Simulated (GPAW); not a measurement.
# Al K-edge XANES of Al (Aluminum, Fm-3m)

Aim: the near-edge shape at the Al K edge of Al (Aluminum, Fm-3m), and what the core hole does to it.

Main program and level: GPAW 26.7.0; X-ray absorption from dipole matrix elements to empty bands, plane-wave PAW PBE.

## Step 1: Starting point

Symmetry: Fm-3m, No. 225, cubic system. The conventional cell has a = 4.050 Å, b = 4.050 Å, c = 4.050 Å, α = 90.00°, β = 90.00°, γ = 90.00°. Al has 12 Al at 2.86 Å nearest.

As a file:

```cif
data_structure
_symmetry_space_group_name_H-M 'P 1'
_symmetry_Int_Tables_number 1
_cell_length_a 2.8635
_cell_length_b 2.8635
_cell_length_c 2.8635
_cell_angle_alpha 60.000
_cell_angle_beta 60.000
_cell_angle_gamma 60.000
_cell_volume 16.60
loop_
_atom_site_label
_atom_site_type_symbol
_atom_site_fract_x
_atom_site_fract_y
_atom_site_fract_z
_atom_site_occupancy
Al1 Al 0.00000 0.00000 0.00000 1
```

## Step 2: Ground state of the crystal

A plain self-consistent run shows whether there is a gap, which decides the set-up of the core-hole run.

The input, scf.py:

```python
import numpy as np
from ase import Atoms
from ase.parallel import parprint, paropen
from gpaw import GPAW, PW, FermiDirac, Mixer, MixerDif, setup_paths
from gpaw.test import gen
setup_paths.insert(0, '.')
gen('Al', name='nch1s', xcname='PBE', corehole=(1, 0, 0), write_xml=True)
from gpaw.mpi import world
world.barrier()

atoms = Atoms('Al',
    cell=[[0, 2.024805, 2.024805],
     [2.024805, 0, 2.024805],
     [2.024805, 2.024805, 0]],
    scaled_positions=[[0, 0, 0]],
    pbc=True)
atoms.calc = calc = GPAW(legacy_gpaw=True, mode=PW(430), xc='PBE', setups={0: 'nch1s'},
    kpts={'size': (10, 10, 10), 'gamma': True}, occupations=FermiDirac(0.05),
    charge=0, mixer=Mixer(0.1, 5, 50), maxiter=150,
    convergence={'density': 0.0001}, txt='scf.txt')
energy = atoms.get_potential_energy() + calc.get_reference_energy()
ef = calc.get_fermi_level()
out = dict(energy=energy, fermi=ef, forces=atoms.get_forces().tolist())
parprint(f'all-electron energy {energy:.4f} eV, Fermi level {ef:.4f} eV')
ev = np.array([[calc.get_eigenvalues(k, s) for k in range(len(calc.get_ibz_k_points()))] for s in range(calc.get_number_of_spins())])
out['homo'], out['lumo'], out['counts'] = ev[ev < ef].max(), ev[ev > ef].min(), sorted(set((ev < ef).sum((0, 2)).tolist()))
out['filled'] = (ev[:, 0] < ef).sum(1).tolist()
import json
with paropen('out.json', 'w') as f:
    json.dump(out, f)
```

Launch:

```bash
> OMP_NUM_THREADS=1 mpirun -n 4 gpaw python scf.py
```

Numbers of over 12 decimals in the logs are rounded to 6 here.

The program printed:

```text
Input parameters:
  convergence: {density: 0.0001}
  kpts: {gamma: True,
         size: (10, 10, 10)}
  maxiter: 150
  mixer: {backend: pulay,
          beta: 0.1,
          method: separate,
          nmaxold: 5,
          weight: 50}
  mode: {ecut: 430.0,
         name: pw}
  occupations: {fixmagmom: False,
                name: fermi-dirac,
                width: 0.05}
  setups: {0: nch1s}
  xc: PBE

Initialize ...

[... PAW data sets ...]

Reference energy: -6603.423480  # eV

Spin-paired calculation

[... convergence settings ...]
Symmetries present (total): 48
  [... symmetry matrices ...]

1000 k-points: 10 x 10 x 10 Monkhorst-Pack grid + [1/20,1/20,1/20]
47 k-points in the irreducible part of the Brillouin zone
       k-points in crystal coordinates                weights
   0:     0.00000000    0.00000000    0.00000000          1/1000
   1:     0.10000000    0.10000000    0.00000000          6/1000
   2:     0.10000000    0.10000000    0.10000000          8/1000
   3:     0.20000000    0.10000000    0.10000000         12/1000
   4:     0.20000000    0.20000000    0.00000000          6/1000
   5:     0.20000000    0.20000000    0.10000000         24/1000
   6:     0.20000000    0.20000000    0.20000000          8/1000
   7:     0.30000000    0.20000000    0.10000000         24/1000
   8:     0.30000000    0.20000000    0.20000000         24/1000
   9:     0.30000000    0.30000000    0.00000000          6/1000
          ...
  46:     0.50000000    0.50000000    0.50000000          4/1000

Wave functions: Plane wave expansion
  Cutoff energy: 430.000 eV
  Number of coefficients (min, max): 327, 344
  Pulay-stress correction: 0.000000 eV/Ang^3 (de/decut=0.000000)
  Using FFTW library
  Wavefunction extrapolation:
    Improved wavefunction reuse through dual PAW basis

Occupation numbers: Fermi-Dirac:
  width: 0.0500  # eV

Eigensolver
   Davidson(niter=2)

Densities:
  Coarse grid: 14*14*14 grid
  Fine grid: 28*28*28 grid
  Total Charge: 0.000000

Density mixing:
  Method: separate
  Backend: pulay
  Linear mixing parameter: 0.1
  old densities: 5
  Width of damping distribution: 1.1
  Damping of long wavelength oscillations: 50

[... Hamiltonian set-up ...]
Number of atoms: 1
Number of atomic orbitals: 4
Number of bands in calculation: 4
Number of valence electrons: 3
Bands to converge: occupied

... initialized

Initializing position-dependent things.

Density initialized from atomic densities
Creating initial wave functions:
  4 bands from LCAO basis set

       Al

Atomic positions and initial magnetic moments

Positions:
   0 Al     0.000000    0.000000    0.000000    ( 0.0000,  0.0000,  0.0000)

Unit cell:
           periodic     x           y           z      points  spacing
  1. axis:    yes    0.000000    2.024805    2.024805    14     0.1670
  2. axis:    yes    2.024805    0.000000    2.024805    14     0.1670
  3. axis:    yes    2.024805    2.024805    0.000000    14     0.1670

  Lengths:   2.863507   2.863507   2.863507
  Angles:   60.000000  60.000000  60.000000

Effective grid spacing dv^(1/3) = 0.1822

iter:   1    -3.715772
iter:   2    -3.716892   -2.63  -0.93
iter:   3    -3.717417   -2.80  -0.97
iter:   4    -3.716613c  -4.59  -1.51
iter:   5    -3.716783c  -4.76  -2.16
iter:   6    -3.716750c  -5.92  -2.27
iter:   7    -3.716751c  -6.47  -3.08
iter:   8    -3.716750c  -7.55c -3.31
iter:   9    -3.716750c  -9.41c -4.88c

Converged after 9 iterations.

Dipole moment: (-0.000000, -0.000000, -0.000000) |e|*Ang

Energy contributions relative to reference atoms: (reference = -6603.423480)

Kinetic:         +3.424825
Potential:       -1.551792
External:        +0.000000
XC:              -5.580059
Entropy (-ST):   -0.007304
Local:           -0.006073
SIC:             +0.000000
--------------------------
Free energy:     -3.720402
Extrapolated:    -3.716750

Showing only first 2 kpts
 Kpt  Band  Eigenvalues  Occupancy
  0     0     -3.99557    2.00000
  0     1     21.13897    0.00000
  0     2     21.13897    0.00000

  1     0     -3.63479    2.00000
  1     1     17.55870    0.00000
  1     2     17.55870    0.00000

Fermi level: 7.23208

No gap
No difference between direct/indirect transitions

Forces in eV/Ang:
  0 Al    0.00000    0.00000    0.00000
Scalar-relativistic atomic PBE calculation for Al (Aluminium, Z=13)
Core hole in 1s state (1s occupation: 2.0)
450 radial gridpoints.
|------------------------------------------------|
|------------------------------------------------|
[... the atom generator's iteration count ...]

Energy contributions:
-------------------------
Kinetic:     +243.092050
XC:           -18.430760
Potential:   -467.332630
-------------------------
Total:       -242.671339

state      eigenvalue         ekin         rmax
-----------------------------------------------
1s^2.0 :   -55.527259    79.629143        0.078
2s^2.0 :    -3.974690    10.786763        0.497
2p^6.0 :    -2.559317     9.907530        0.429
3s^2.0 :    -0.284901     1.088737        2.087
3p^1.0 :    -0.099662     0.637585        2.639
-----------------------------------------------
(units: Bohr and Hartree)

Generating PAW setup
Kinetic energy of the core from tauc = 240.725374
Cutoffs:
rc(s)=2.050
rc(p)=2.050
rc(d)=2.050
rc(vbar)=1.845
rc(comp)=2.050
rc(nct)=2.050

Kinetic energy of the core states: 240.276991
Charge: 0.0
Core electrons: 10.0
Valence electrons: 3.0
Pseudo-core charge: 0.382292
Shape function alpha=2.380
Pseudo-electron charge 3.476789
state    eigenvalue         norm
--------------------------------
3s(2) :    -0.284901     1.047805
*s    :     0.715099
3p(1) :    -0.099662     0.998886
*p    :     0.900338
*d    :     0.000000
--------------------------------

Diagonalizing with gridspacing h=0.050

state   all-electron     PAW
-------------------------------
3s:      -0.284901    -0.284982
3p:      -0.099662    -0.099717
*d:                    0.026616
*f:                    0.063447
-------------------------------
all-electron energy -6607.1402 eV, Fermi level 7.2321 eV
```

The job ended after 2.4 s (4 MPI ranks of Arm Neoverse V2, shared host; peak memory 0.15 GiB; 9.3 s of CPU time).

The mesh shows no gap, so the system is treated as a metal and the core electron is put at the Fermi level (neutral cell).

## Step 3: Spectrum without a core hole, Al atom 1

Without a hole the spectrum is the empty density of states of the right symmetry on the absorber, weighted by matrix elements. It needs only the small cell and serves as the baseline. The data set with a hole of occupation 0 only carries the core orbital.

The absorber has 12 Al at 2.86 Å (cuboctahedral, site symmetry m-3m).

The input, xas.py:

```python
import numpy as np
from ase import Atoms
from ase.parallel import parprint, paropen
from gpaw import GPAW, PW, FermiDirac, Mixer, MixerDif, setup_paths
from gpaw.test import gen
setup_paths.insert(0, '.')
gen('Al', name='nch1s', xcname='PBE', corehole=(1, 0, 0), write_xml=True)
from gpaw.mpi import world
world.barrier()

atoms = Atoms('Al',
    cell=[[0, 2.024805, 2.024805],
     [2.024805, 0, 2.024805],
     [2.024805, 2.024805, 0]],
    scaled_positions=[[0, 0, 0]],
    pbc=True)
atoms.calc = calc = GPAW(legacy_gpaw=True, mode=PW(430), xc='PBE', setups={0: 'nch1s'},
    kpts={'size': (14, 14, 14), 'gamma': True}, occupations=FermiDirac(0.1),
    charge=0, mixer=Mixer(0.1, 5, 50), maxiter=150,
    convergence={'density': 0.0001}, txt='scf.txt')
energy = atoms.get_potential_energy() + calc.get_reference_energy()
ef = calc.get_fermi_level()
out = dict(energy=energy, fermi=ef, forces=atoms.get_forces().tolist())
parprint(f'all-electron energy {energy:.4f} eV, Fermi level {ef:.4f} eV')
ev = np.array([[calc.get_eigenvalues(k, s) for k in range(len(calc.get_ibz_k_points()))] for s in range(calc.get_number_of_spins())])
out['homo'], out['lumo'], out['counts'] = ev[ev < ef].max(), ev[ev > ef].min(), sorted(set((ev < ef).sum((0, 2)).tolist()))
out['filled'] = (ev[:, 0] < ef).sum(1).tolist()

from ase.units import Ha
from gpaw.xas import dipole_matrix_elements
nb = int(calc.get_number_of_electrons() / 2) + 13
top = nb
nscf = calc.fixed_density(kpts={'size': (12, 12, 12), 'gamma': True},
    convergence={'eigenstates': 1.0}, txt='nscf.txt')
nscf.diagonalize_full_hamiltonian(nbands=nb)
cell = atoms.cell.array
ops = [cell.T @ U.T @ np.linalg.inv(cell.T) for U in nscf.wfs.kd.symmetry.op_scc]
E = np.arange(-25, 34, 0.1)
fwhm = np.interp(E, [4, 25], [0.9, 3.5])
Y, X, zero, highest = 0, 0, 1e9, 1e9
for spin in range(nscf.get_number_of_spins()):
    wfs = nscf.wfs
    A = dipole_matrix_elements(wfs.setups[0])
    eps = np.zeros((wfs.kd.nibzkpts, nb))
    d = np.zeros((3, A.shape[1], wfs.kd.nibzkpts, nb), complex)
    for kpt in wfs.kpt_u:
        if kpt.s == spin and 0 in kpt.P_ani:
            eps[kpt.k] = kpt.eps_n * Ha
            d[:, :, kpt.k] = (kpt.weight * wfs.nspins / 2) ** 0.5 * np.inner(A, kpt.P_ani[0])
    world.sum(eps)
    world.sum(d)
    T = np.einsum('amkn,bmkn->abkn', d, d.conj()).real
    T = sum(np.einsum('ai,ijkn,bj->abkn', R, T, R) for R in ops) / len(ops)
    empty = eps > ef
    zero, highest = min(zero, eps[empty].min()), min(highest, eps[:, top - 1].min())
    lines = [(eps, T, empty)] if spin == 0 else lines + [(eps, T, empty)]
for eps, T, empty in lines:
    f = np.einsum('aakn->akn', T).reshape(3, -1)
    x = eps.ravel() - zero
    w = np.interp(x, E, fwhm) / 2.35482
    g = np.exp(-0.5 * ((E[:, None] - x) / w) ** 2) / (w * (2 * np.pi) ** 0.5)
    Y = Y + (f * empty.ravel()) @ g.T
    X = X + (f * ~empty.ravel()) @ g.T
out.update(E=E.round(2).tolist(), xas=Y.tolist(), xes=X.tolist(), zero=zero, valid=highest - zero, nk=len(eps), nb=nb)
for i in range(0, len(E), 10):
    parprint(f'{E[i]:7.2f}', *(f'{v:10.3e}' for v in Y[:, i]))
import json
with paropen('out.json', 'w') as f:
    json.dump(out, f)
```

Launch:

```bash
> OMP_NUM_THREADS=1 mpirun -n 4 gpaw python xas.py
```

The program printed:

```text
Input parameters:
  convergence: {density: 0.0001}
  kpts: {gamma: True,
         size: (14, 14, 14)}
  maxiter: 150
  mixer: {backend: pulay,
          beta: 0.1,
          method: separate,
          nmaxold: 5,
          weight: 50}
  mode: {ecut: 430.0,
         name: pw}
  occupations: {fixmagmom: False,
                name: fermi-dirac,
                width: 0.1}
  setups: {0: nch1s}
  xc: PBE

Initialize ...

[...]
*p    :     0.900338
*d    :     0.000000
--------------------------------

Diagonalizing with gridspacing h=0.050

state   all-electron     PAW
-------------------------------
3s:      -0.284901    -0.284982
3p:      -0.099662    -0.099717
*d:                    0.026616
*f:                    0.063447
-------------------------------
all-electron energy -6607.1529 eV, Fermi level 7.0851 eV
[...]
32.00  6.930e-06  6.930e-06  6.930e-06
  33.00  8.507e-06  8.507e-06  8.507e-06
[key lines of the parts left out:]
Converged after 9 iterations.
Dipole moment: (0.000000, -0.000000, -0.000000) |e|*Ang
Free energy:     -3.737353
Fermi level: 7.08508
```

Elapsed: 4.6 s, on 4 MPI ranks; peak memory 0.17 GiB.

The Al K spectrum, Al atom 1, no core hole (energy from the lowest empty level; intensity scaled to a mean of 1 over the first 20 eV):

| E (eV) | intensity |
| --- | --- |
| -2.0 | 0.00 |
| -1.0 | 0.00 |
| 0.0 | 0.21 |
| 1.0 | 0.68 |
| 2.0 | 0.53 |
| 3.0 | 0.71 |
| 4.0 | 0.85 |
| 5.0 | 0.95 |
| 6.0 | 1.16 |
| 7.0 | 1.11 |
| 8.0 | 1.00 |
| 9.0 | 0.92 |
| 10.0 | 0.94 |
| 11.0 | 1.05 |
| 12.0 | 1.12 |
| 13.0 | 1.23 |
| 14.0 | 1.24 |
| 15.0 | 1.25 |
| 16.0 | 1.25 |
| 17.0 | 1.20 |
| 18.0 | 1.11 |
| 19.0 | 1.02 |
| 20.0 | 0.96 |
| 21.0 | 0.89 |
| 22.0 | 0.80 |

Main maxima below 22 eV (height): 1.1 eV (0.69), 2.8 eV (0.73), 6.4 eV (1.20) and 15.5 eV (1.26). A K edge sees empty p states on the absorber.

The same matrix elements for filled bands give the Al K emission of Al atom 1 (ground-state approximation; energy from the lowest empty level, largest value 1):

| E (eV) | emission |
| --- | --- |
| -24.00 | 0.00 |
| -23.25 | 0.00 |
| -22.50 | 0.00 |
| -21.75 | 0.00 |
| -21.00 | 0.00 |
| -20.25 | 0.00 |
| -19.50 | 0.00 |
| -18.75 | 0.00 |
| -18.00 | 0.00 |
| -17.25 | 0.00 |
| -16.50 | 0.00 |
| -15.75 | 0.00 |
| -15.00 | 0.00 |
| -14.25 | 0.00 |
| -13.50 | 0.00 |
| -12.75 | 0.00 |
| -12.00 | 0.00 |
| -11.25 | 0.00 |
| -10.50 | 0.02 |
| -9.75 | 0.06 |
| -9.00 | 0.11 |
| -8.25 | 0.17 |
| -7.50 | 0.24 |
| -6.75 | 0.31 |
| -6.00 | 0.40 |
| -5.25 | 0.48 |
| -4.50 | 0.62 |
| -3.75 | 0.63 |
| -3.00 | 0.91 |
| -2.25 | 0.81 |
| -1.50 | 0.78 |
| -0.75 | 0.98 |
| 0.00 | 0.37 |
| 0.75 | 0.01 |
| 1.50 | 0.00 |
| 2.25 | 0.00 |
| 3.00 | 0.00 |

Emission maxima: -2.8 eV (0.91) and -0.8 eV (1.00).

## Step 4: Reference energy of the supercell

The photon energy needs a difference of total energies, so the cell and mesh of the coming hole run are first run without a hole.

scf.py, as its differences from that of step 2:

```diff
@@ -10,10 +10,25 @@
 
-atoms = Atoms('Al',
-    cell=[[0, 2.024805, 2.024805],
-     [2.024805, 0, 2.024805],
-     [2.024805, 2.024805, 0]],
-    scaled_positions=[[0, 0, 0]],
+atoms = Atoms('Al16',
+    cell=[[4.04961, 4.04961, 4.04961],
+     [4.04961, -4.04961, 4.04961],
+     [4.04961, 4.04961, -4.04961]],
+    scaled_positions=[[0, 0, 0],
+     [0.25, 0, 0.25],
+     [0.25, 0.25, 0],
+     [0.5, 0, 0.5],
+     [0.5, 0.25, 0.25],
+     [0.5, 0.5, 0],
+     [0, 0.25, 0.75],
+     [0, 0.5, 0.5],
+     [0, 0.75, 0.25],
+     [0.75, 0, 0.75],
+     [0.75, 0.25, 0.5],
+     [0.75, 0.5, 0.25],
+     [0.75, 0.75, 0],
+     [0.25, 0.5, 0.75],
+     [0.25, 0.75, 0.5],
+     [0.5, 0.75, 0.75]],
     pbc=True)
 atoms.calc = calc = GPAW(legacy_gpaw=True, mode=PW(430), xc='PBE', setups={0: 'nch1s'},
-    kpts={'size': (10, 10, 10), 'gamma': True}, occupations=FermiDirac(0.05),
+    kpts={'size': (4, 4, 4), 'gamma': True}, occupations=FermiDirac(0.1),
     charge=0, mixer=Mixer(0.1, 5, 50), maxiter=150,
```

Launch:

```bash
> OMP_NUM_THREADS=1 mpirun -n 4 gpaw python scf.py
```

The program printed:

```text
Input parameters:
  convergence: {density: 0.0001}
  kpts: {gamma: True,
         size: (4, 4, 4)}
  maxiter: 150
  mixer: {backend: pulay,
          beta: 0.1,
          method: separate,
          nmaxold: 5,
          weight: 50}
  mode: {ecut: 430.0,
         name: pw}
  occupations: {fixmagmom: False,
                name: fermi-dirac,
                width: 0.1}
  setups: {0: nch1s}
  xc: PBE

Initialize ...

[...]
3s(2) :    -0.284901     1.047805
*s    :     0.715099
3p(1) :    -0.099662     0.998886
*p    :     0.900338
*d    :     0.000000
--------------------------------

Diagonalizing with gridspacing h=0.050

state   all-electron     PAW
-------------------------------
3s:      -0.284901    -0.284982
3p:      -0.099662    -0.099717
*d:                    0.026616
*f:                    0.063447
-------------------------------
all-electron energy -105714.9221 eV, Fermi level 7.2010 eV
[key lines of the parts left out:]
Converged after 10 iterations.
Dipole moment: (-0.000000, -0.000000, -0.000000) |e|*Ang
Free energy:    -60.207585
Fermi level: 7.20103
```

The job ended after 10 s (4 MPI ranks; peak memory 0.28 GiB).

Reference energy: -105714.922 eV with the cores included.

[end of part 1 of 3]

[Banner, clock and machine lines of the logs are left out without a mark of their own.]

[Logs are printed without paths, hosts, clocks, repeated set-up lines and the standing remarks that a program may print on its own settings, such as how far it seeks lower states.]

[Hosts, paths, dates, database ids (printed as entryN), source tags and the programs' standing remarks are cut or masked in the printed files.]

[Lists of maxima count a maximum above −3 eV only where it reaches 4 % of the highest in the window and stands out from its surroundings by 2 % of it (1.5 % where it reaches 55 %); shoulders and weaker maxima are passed over, and of the rest the first, up to two pre-edge ones and the few strongest are named.]
